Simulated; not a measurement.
# KSbO3 (R-3): the host for defect calculations, part 2 of 2

Before any defect goes in: KSbO3 (R-3) at rest, and how it screens a charge.

Plane-wave PAW DFT, r2SCAN; relaxation of the host's cell and atoms (the session's first sound run).

So far: The structure; Host cell relaxation.

### Step 3. Dielectric tensors of the host

The response to a uniform electric field gives the electronic dielectric tensor.

This step: plane-wave PAW DFPT, PBEsol; dielectric tensors, Born charges and zone-centre modes of the host.

Input file eps/input.yaml:

```yaml
crystal:
  lattice:
    - [2.6987037768, 1.5580973687, 6.1013352091]
    - [-2.6987037768, 1.5580973687, 6.1013352091]
    - [0.0, -3.1161946873, 6.1013352219]
  atoms:
    - { symbol: K, position: [0.6416391274, 0.6416391274, 0.6416391274] }
    - { symbol: K, position: [0.3583608726, 0.3583608726, 0.3583608726] }
    - { symbol: Sb, position: [0.1639762759, 0.1639762759, 0.1639762759] }
    - { symbol: Sb, position: [0.8360237241, 0.8360237241, 0.8360237241] }
    - { symbol: O, position: [0.4427025187, 0.037719859, 0.8330362942] }
    - { symbol: O, position: [0.5572974813, 0.962280141, 0.1669637058] }
    - { symbol: O, position: [0.037719859, 0.8330362942, 0.4427025187] }
    - { symbol: O, position: [0.962280141, 0.1669637058, 0.5572974813] }
    - { symbol: O, position: [0.8330362942, 0.4427025187, 0.037719859] }
    - { symbol: O, position: [0.1669637058, 0.5572974813, 0.962280141] }
basis:
  ecutwfc: 420
hamiltonian:
  xc: pbesol
kpoints:
  mp_grid: { grid: [5, 5, 5] }
scf:
  occupations: { method: fixed }
  max_iter: 100
phonons:
  method: dfpt
  dielectric: true
  rigid_motions: translations
```

The run is started by

```console
> dft run input.yaml --threads 4 --pin off --max-ram 6594MiB --backend cpu --events-out ev --progress --plain --runs-dir out
```

Numbers of over 12 decimals in the logs are rounded to 6 here.

Log:

```text
[...]
Crystal: 10 atoms, lattice volume = 153.931 Å³
Basis set: ecut = 420 eV, 2991 PW (Γ), exchange–correlation on 96×96×96 points (8 copies of the dense FFT grid, shifted against one another)
Bands: 52, of which v1, the nominal top of the filled ones, is band 42 counted from 1 (41 counted from 0)
Symmetry: 6 space group operations
k-points: 63 of 125 (irreducible under 1 space group operation, time reversal used)
[...]
SCF iter   1: F=—  HF=-19214.655563 eV  |F-HF|=—  |Δ(HF+E_count)|=         —  Δρ=1.21e-2  dr2=1.81e-1  ethr=1.77e-3  ⟨swp⟩=4.5  Hψ=12398  notcnv=0  defer=493
[...]
SCF iter   9: F=-19214.606335 eV  HF=-19214.606335 eV  |F-HF|=2.91e-11  |Δ(HF+E_count)|=  9.53e-10  Δρ=1.44e-7  dr2=3.77e-11  ethr=1.00e-12  ⟨swp⟩=17.3  Hψ=23737  notcnv=0
SCF 1 converged in 9 iterations: F = -19214.606335 eV  dr2 = 3.77e-11
[...]
NSCF: frozen V_eff on 13 k-points
DFPT response loops at Γ: preconditioner auto → Resta (q_TF=auto, 2.466 Å⁻¹)  ε∞=4.5 (no band partly filled); β = 1.00, the filter's whole step (`scf.mixing.beta` (0.50) is not read by the response loops at its default; [...]
── the response to a field inside a basis, on 6×6×6 k-points: an SCF that follows is theirs, and a resumed run solves both again ──
Bands: 43, of which v1, the nominal top of the filled ones, is band 42 counted from 1 (41 counted from 0)
k-points: 38 of 216
[...]
Eigensolver: Dense (38 Hₖ)
SCF iter   1: F=—  HF=-19214.345954 eV  |F-HF|=—  |Δ(HF+E_count)|=         —  Δρ=4.84e-4  dr2=9.53e-5  ethr=1.00e-1
[...]
SCF iter   5: F=-19214.346061 eV  HF=-19214.346061 eV  |F-HF|=5.69e-8  |Δ(HF+E_count)|=   1.72e-7  Δρ=4.21e-6  dr2=3.50e-8  ethr=4.35e-10
SCF 1 converged in 5 iterations: F = -19214.346061 eV  dr2 = 3.50e-8
[...]
SCF converged after 9 iterations
Free energy (F): -19214.606335 eV
[...]
Internal energy: -19214.606335 eV  (E = F + TS)
E sigma→0 (E₀):  -19214.606335 eV
Fermi energy:    5.341260 eV
[...]
--- Band table (eV; the first three rows and the last of 63) ---
[...]
[... further k-points left out ...]
--- Phonons (Γ-DFPT): 7 representative perturbations + reference, on 63 of 125 k-points (Σ response iterations 28) ---
  k mesh reduced under 1 symmetry operation, with k and −k counted as one. Each operation leaves every solved perturbation unchanged. A smaller set is not considered because the run solves the response to a homogeneous field
  ASR residual: 7.819e-5 → 0.000e0 eV/Å²; symmetrization residual: 1.126e-5 eV/Å²
  ASR residual per site (eV/Å²): 7.82e-5 7.82e-5 3.46e-5 3.46e-5 2.95e-5 2.95e-5 3.34e-5 3.34e-5 3.09e-5 3.09e-5
  Γ frequencies (cm⁻¹): 0.00 0.00 0.00 124.58 124.58 132.98 145.67 153.21 153.21 162.13 191.89 191.89 236.64 254.69 288.72 288.72 298.61 298.61 471.23 471.23 486.57 486.57 529.76 529.76 573.12 586.90 638.54 638.54 640.59 641.03
  ε∞ (high-frequency dielectric tensor):
        3.458514    -0.000000    -0.000000
       -0.000000     3.458514    -0.000000
       -0.000000    -0.000000     2.790119
  ε⁰ (static dielectric tensor: ions relaxed, cell fixed):
        8.467964     0.000000     0.000000
        0.000000     8.467964    -0.000000
        0.000000    -0.000000     6.127257
  ε⁰ − ε∞ (ionic part):
        5.009450     0.000000     0.000000
        0.000000     5.009450    -0.000000
        0.000000    -0.000000     3.337138
  softest optical mode at Γ: 124.58 cm⁻¹; the repairs (sum rule, projections) moved no ω² at Γ by more than (2.54 cm⁻¹)²
  Born effective charges Z* (e; rows j = field, columns β = displacement):
    site 0:
         1.11854   -0.02040    0.00000
         0.02040    1.11854    0.00000
        -0.00000    0.00000    1.53304
    site 1:
         1.11854   -0.02040    0.00000
         0.02040    1.11854    0.00000
        -0.00000    0.00000    1.53304
    site 2:
         4.88483    0.01557   -0.00000
        -0.01557    4.88483   -0.00000
         0.00000   -0.00000    2.55978
    site 3:
         4.88483    0.01557   -0.00000
        -0.01557    4.88483   -0.00000
         0.00000   -0.00000    2.55978
    site 4:
        -2.31587   -0.51428   -0.05618
        -0.51750   -1.68637    0.18664
        -0.07631    0.24414   -1.36427
    site 5:
        -2.31587   -0.51428   -0.05618
        -0.51750   -1.68637    0.18664
        -0.07631    0.24414   -1.36427
    site 6:
        -1.39698   -0.01303    0.18973
        -0.01625   -2.60527   -0.04466
         0.24959   -0.05598   -1.36427
    site 7:
        -1.39698   -0.01303    0.18973
        -0.01625   -2.60527   -0.04466
         0.24959   -0.05598   -1.36427
    site 8:
        -2.29052    0.53213   -0.13354
         0.52892   -1.71173   -0.14198
        -0.17328   -0.18816   -1.36427
    site 9:
        -2.29052    0.53213   -0.13354
         0.52892   -1.71173   -0.14198
        -0.17328   -0.18816   -1.36427
  Z* charge neutrality: 6.202e-3 e pre-enforcement
  solved inside a basis spanned on kpoints, on 6×6×6 k-points, its susceptibility summed on 10×10×10: ε∞ is read to err by 1.9e-2, Z* by 1.8e-2 e (field_mesh: kpoints solves on kpoints); Z* is corrected for what the basis lacks
  optical modes at Γ without the LO–TO term, one row a degenerate level:
      ω (cm⁻¹)  modes    IR ((D/Å)²/amu)
        124.58      2             2.4542
        132.98      1             0.0000
        145.67      1             3.9046
        153.21      2             0.0000
        162.13      1             0.0000
        191.89      2             0.0000
        236.64      1             0.0000
        254.69      1             0.1835
        288.72      2            23.9561
        298.61      2             0.0000
        471.23      2             0.0000
        486.57      2            39.5212
        529.76      2            31.0504
        573.12      1            17.3656
        586.90      1             0.0000
        638.54      2             0.0000
        640.59      1             0.4727
        641.03      1             0.0000
  optical modes at Γ + LO–TO along q̂ = [1.0000, 0.0000, 0.0000]:
      ω (cm⁻¹)  modes    IR ((D/Å)²/amu)
        124.58      1             1.2271
        132.79      1             0.2237
        132.98      1             0.0000
        145.67      1             3.9046
        153.21      2             0.0000
        162.13      1             0.0000
        191.89      2             0.0000
        236.64      1             0.0000
        254.69      1             0.1835
        288.72      1            11.9781
        298.61      2             0.0000
        329.09      1             2.9497
        471.23      2             0.0000
        486.57      1            19.7606
        508.85      1             0.8478
        529.76      1            15.5252
        573.12      1            17.3656
        586.90      1             0.0000
        638.54      2             0.0000
        640.59      1             0.4727
        641.03      1             0.0000
        652.45      1            44.4698
  optical modes at Γ + LO–TO along q̂ = [0.0000, 1.0000, 0.0000]:
      ω (cm⁻¹)  modes    IR ((D/Å)²/amu)
        124.58      1             1.2271
        132.79      1             0.2237
        132.98      1             0.0000
        145.67      1             3.9046
        153.21      2             0.0000
        162.13      1             0.0000
        191.89      2             0.0000
        236.64      1             0.0000
        254.69      1             0.1835
        288.72      1            11.9781
        298.61      2             0.0000
        329.09      1             2.9497
        471.23      2             0.0000
        486.57      1            19.7606
        508.85      1             0.8478
        529.76      1            15.5252
        573.12      1            17.3656
        586.90      1             0.0000
        638.54      2             0.0000
        640.59      1             0.4727
        641.03      1             0.0000
        652.45      1            44.4698
  optical modes at Γ + LO–TO along q̂ = [0.0000, 0.0000, 1.0000]:
      ω (cm⁻¹)  modes    IR ((D/Å)²/amu)
        124.58      2             2.4542
        132.98      1             0.0000
        153.21      2             0.0000
        162.13      1             0.0000
        189.15      1             2.1507
        191.89      2             0.0000
        236.64      1             0.0000
        256.67      1             0.2232
        288.72      2            23.9561
        298.61      2             0.0000
        471.23      2             0.0000
        486.57      2            39.5212
        529.76      2            31.0504
        586.90      1             0.0000
        633.10      1             4.7509
        638.54      2             0.0000
        641.03      1             0.0000
        656.76      1            14.8015
```

Wall time 4.1 min (4 threads of Arm Neoverse V2, shared host); peak memory 2.4 GiB.

The column dr2 measures how far the density is from self-consistency, as an energy; F and HF (Harris–Foulkes) agree once it is small.

Electronic dielectric tensor:

```
3.46 0.00 0.00
0.00 3.46 0.00
0.00 0.00 2.79
```

Static dielectric tensor:

```
8.47 0.00 0.00
0.00 8.47 0.00
0.00 0.00 6.13
```

The principal values of the electronic dielectric tensor are 2.79, 3.46 and 3.46. The principal values of the static dielectric tensor are 6.13, 8.47 and 8.47.

### Step 4. Results

| Quantity | Value |
| --- | --- |
| primitive cell vectors, lengths | 6.851, 6.851, 6.851 Å |
| electronic dielectric constant | principal values (2.79, 3.46, 3.46) |
| static dielectric constant | principal values (6.13, 8.47, 8.47) |
| gap on the k-mesh of the response run (PBEsol) | 2.96 eV |

In words: The k-mesh can miss the band edges, so this gap is an upper bound at this level. All at zero temperature.

[Logs are printed without paths, hosts, clocks, repeated set-up lines and the standing remarks that a program may print on its own settings, such as how far it seeks lower states.]

[Hosts, paths, dates, database ids (printed as entryN), source tags and the programs' standing remarks are cut or masked in the printed files.]

[Runs of the host that timed out are not shown.]

[For some hosts the program warned that the k-mesh of the response run may be too coarse for force constants and the static dielectric constant; such warnings are not always shown.]
